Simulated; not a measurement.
# CaF2 (Fluorite): G0W0 under other settings

Aim: change settings of a G0W0 run on CaF2 (Fluorite) and see what moves.

Calculated with an electronic-structure code; G0W0 on PBE, plane waves, PAW.

This is a report of a sequence of runs, with most program output left out.

## Step 1: Starting point

The structure is cubic, space group Fm-3m (No. 225). Conventional cell: a = 5.462 Å, b = 5.462 Å, c = 5.462 Å, α = 90.00°, β = 90.00°, γ = 90.00°. Nearest to Ca lie 8 F at 2.37 Å. Nearest to F lie 4 Ca at 2.37 Å. Farther neighbours and most contacts between anions are not listed.

As a file:

```cif
data_structure
_symmetry_space_group_name_H-M 'P 1'
_symmetry_Int_Tables_number 1
_cell_length_a 3.8622
_cell_length_b 3.8622
_cell_length_c 3.8622
_cell_angle_alpha 60.000
_cell_angle_beta 60.000
_cell_angle_gamma 60.000
_cell_volume 40.74
loop_
_atom_site_label
_atom_site_type_symbol
_atom_site_fract_x
_atom_site_fract_y
_atom_site_fract_z
_atom_site_occupancy
Ca1 Ca 0.00000 0.00000 0.00000 1
F2 F 0.25000 0.25000 0.25000 1
F3 F 0.75000 0.75000 0.75000 1
```

The cell and positions come from the Crystallography Open Database and are kept as given unless a step says otherwise. The default PAW set here is soft_2. Its files were made with PBE.

## Step 2: The base run: 4×4×4 mesh, 121 empty bands, screening to 120 eV

Now the one-shot GW correction: screening in the RPA, then the self-energy of the levels asked for.

Contents of input.yaml:

```yaml
crystal:
  lattice:
    - [0.0, 2.731, 2.731]
    - [2.731, 0.0, 2.731]
    - [2.731, 2.731, 0.0]
  atoms:
    - { symbol: Ca, position: [0.0, 0.0, 0.0] }
    - { symbol: F, position: [0.25, 0.25, 0.25] }
    - { symbol: F, position: [0.75, 0.75, 0.75] }
kpoints:
  mp_grid: { grid: [4, 4, 4] }
hamiltonian:
  xc: pbe
scf:
  occupations: { method: fixed }
gw:
  n_empty_bands: 121
  ecut_chi: 120
  qp_bands: [v2, c2]
  qp_kpoints: band_edges
  screening: { model: contour_deformation }
```

The run is started by

```sh
$ dft run input.yaml --threads 3 --pin off --max-ram 92160MiB --backend cuda --events-out ev --progress --plain --runs-dir out --devices 1 --max-vram 13GiB  # rebuilt from the run's record
```

It took 6.7 s on 1 × NVIDIA H100 80GB HBM3 (shared by 6 runs) with 3 threads of AMD EPYC 7R13 (Zen 3), shared host; peak memory 1 GiB; 7.1 s of CPU time.

Numbers from this step:

| Quantity | Value |
| --- | --- |
| bands summed | 133 |
| RPA ε∞ on this mesh (eigenvalues) | 2.194, 2.194, 2.194 |
| plane waves in the screening matrix | 113 |
| q-points in the mesh | 64 |
| G0W0 gap on the mesh | 10.34 eV |
| k of the valence top | 0, -0.5, -0.5 |
| k of the conduction bottom | 0, 0, 0 |
| starting gap on the mesh | 7.301 eV |
| Z at the valence top | 0.7942 |
| Z at the conduction bottom | 0.8837 |
| least direct G0W0 gap on the computed points | 10.65 eV |

The gap on the mesh goes from 7.30 eV to 10.34 eV, a correction of +3.04 eV. Between the two edge states, bare exchange in place of the xc potential would open the gap by 12.04 eV, and correlation takes back 8.99 eV.

## Step 3: Variant: all filled levels at the zone centre

input.yaml, the sections that differ from step 2:

```yaml
gw:
  n_empty_bands: 92
  ecut_chi: 100
  qp_bands: [lowest, c2]
  qp_kpoints: [[0, 0, 0]]
  screening: { model: contour_deformation }
# crystal, kpoints, hamiltonian, scf: as in step 2
```

Elapsed: 3.1 s, on 1 × NVIDIA H100 80GB HBM3 (shared by 6 runs) with 3 threads; peak memory 1 GiB; 3.9 s of CPU time.

Absolute levels on the run's own zero. QP, by row:

| k index | band | KS (eV) | Sigma_x (eV) | Sigma_c (eV) | Vxc (eV) | Z | QP linearised (eV) | QP (eV) | source | doubts |
| --- | --- | --- | --- | --- | --- | --- | --- | --- | --- | --- |
| 0 | 1 | -32.71 | -39.82 | 11.41 | -26.04 | 0.6922 | -35.14 | -35.07 | root |  |
| 0 | 2 | -16.6 | -39.15 | 10.54 | -25.02 | 0.67 | -20.01 | -20.19 | root | energies_apart |
| 0 | 3 | -15.83 | -40.14 | 10.69 | -26.08 | 0.7155 | -19.6 | -19.21 | root | energies_apart |
| 0 | 4 | -13.64 | -31.81 | 4.875 | -23.82 | 0.8068 | -16.86 | -16.76 | root | energies_apart |
| 0 | 5 | -13.64 | -31.81 | 4.875 | -23.82 | 0.8068 | -16.86 | -16.76 | root | energies_apart |
| 0 | 6 | -13.64 | -31.81 | 4.875 | -23.82 | 0.8068 | -16.86 | -16.76 | root | energies_apart |
| 0 | 7 | 1.223 | -29.05 | 5.632 | -21.11 | 0.7862 | -1.154 | -1.083 | root |  |
| 0 | 8 | 1.223 | -29.05 | 5.632 | -21.11 | 0.7862 | -1.154 | -1.083 | root |  |
| 0 | 9 | 1.223 | -29.05 | 5.632 | -21.11 | 0.7862 | -1.154 | -1.083 | root |  |
| 0 | 10 | 3.072 | -31.67 | 5.652 | -23.91 | 0.7956 | 0.9256 | 0.9724 | root |  |
| 0 | 11 | 3.072 | -31.67 | 5.652 | -23.91 | 0.7956 | 0.9256 | 0.9724 | root |  |
| 0 | 12 | 3.072 | -31.67 | 5.652 | -23.91 | 0.7956 | 0.9256 | 0.9724 | root |  |
| 0 | 13 | 10.63 | -5.97 | -3.347 | -10.28 | 0.884 | 11.59 | 11.59 | root |  |
| 0 | 14 | 12.5 | -7.935 | -4.582 | -15.61 | 0.854 | 15.68 | 15.59 | root |  |

Against the base:

| setting | base | variant |
| --- | --- | --- |
| empty bands | 121 | 92 |
| screening cutoff (eV) | 120 | 100 |
| levels asked | v2 to c2 | lowest to c2 |
| points asked | band edges | [[0, 0, 0]] |

## Step 4: Variant: wavefunction cutoff

input.yaml: that of step 3 with these lines changed.

```diff
@@ -18,4 +18,6 @@
   ecut_chi: 100
-  qp_bands: [lowest, c2]
-  qp_kpoints: [[0, 0, 0]]
+  qp_bands: [v2, c2]
+  qp_kpoints: band_edges
   screening: { model: contour_deformation }
+basis:
+  ecutwfc: 350
```

The job ended after 3.2 s (1 × NVIDIA H100 80GB HBM3 (shared by 6 runs) with 3 threads; peak memory 1 GiB).

The G0W0 gap on the mesh is 10.323 eV.

Against the base:

| setting | base | variant |
| --- | --- | --- |
| empty bands | 121 | 92 |
| screening cutoff (eV) | 120 | 100 |
| typed cutoff | - | 350 |

| quantity | variant | base |
| --- | --- | --- |
| starting gap on the mesh | 7.295 | 7.301 |
| G0W0 gap on the mesh | 10.323 | 10.345 |
| least direct G0W0 gap on the computed points | 10.627 | 10.650 |
| Z at the valence top | 0.796 | 0.794 |
| Z at the conduction bottom | 0.884 | 0.884 |

## Step 5: Summary of results

```yaml
base: 10.34 eV, 6.7 s
all_filled_levels_at_the_zone_centre: direct gap at the listed points 10.61 eV, 3.1 s
wavefunction_cutoff: 10.32 eV, 3.2 s
```

**Reading.** All filled levels at the zone centre: only the listed points were computed; the least direct gap there is 10.61 eV, with empty bands, screening cutoff, levels asked and points asked changed against the base. Wavefunction cutoff: the gap moves by −0.02 eV and the time by a factor of 0.48 (the plane-wave cutoff goes from 420 to 350 eV). The variant differs from the base in empty bands, screening cutoff and typed cutoff together, so the change can't be laid to one of them. All runs here use a coarse mesh and modest cutoffs; they test settings and are not final values. The 4×4×4 mesh is coarse for this cell (its supercell is 15 Å along the shortest edge). The RPA ε∞ on it, from the PBE start, is 2.19; such meshes misread the long-range screening, most where the gap is narrow.

[Paths, hosts, dates, memory and timing lines, banners, echoed tables and standing remarks are left out of the program output.]

[Logs are printed without paths, hosts, clocks, repeated set-up lines and the standing remarks that a program may print on its own settings, such as how far it seeks lower states.]

[Runs of the session that timed out or met a known fault of the program may be left out.]

[Cells called generated may have been cut or substituted from an entry of the Crystallography Open Database or the Materials Project.]

[Hosts, paths, dates, database ids (printed as entryN), source tags and the programs' standing remarks are cut or masked in the printed files.]
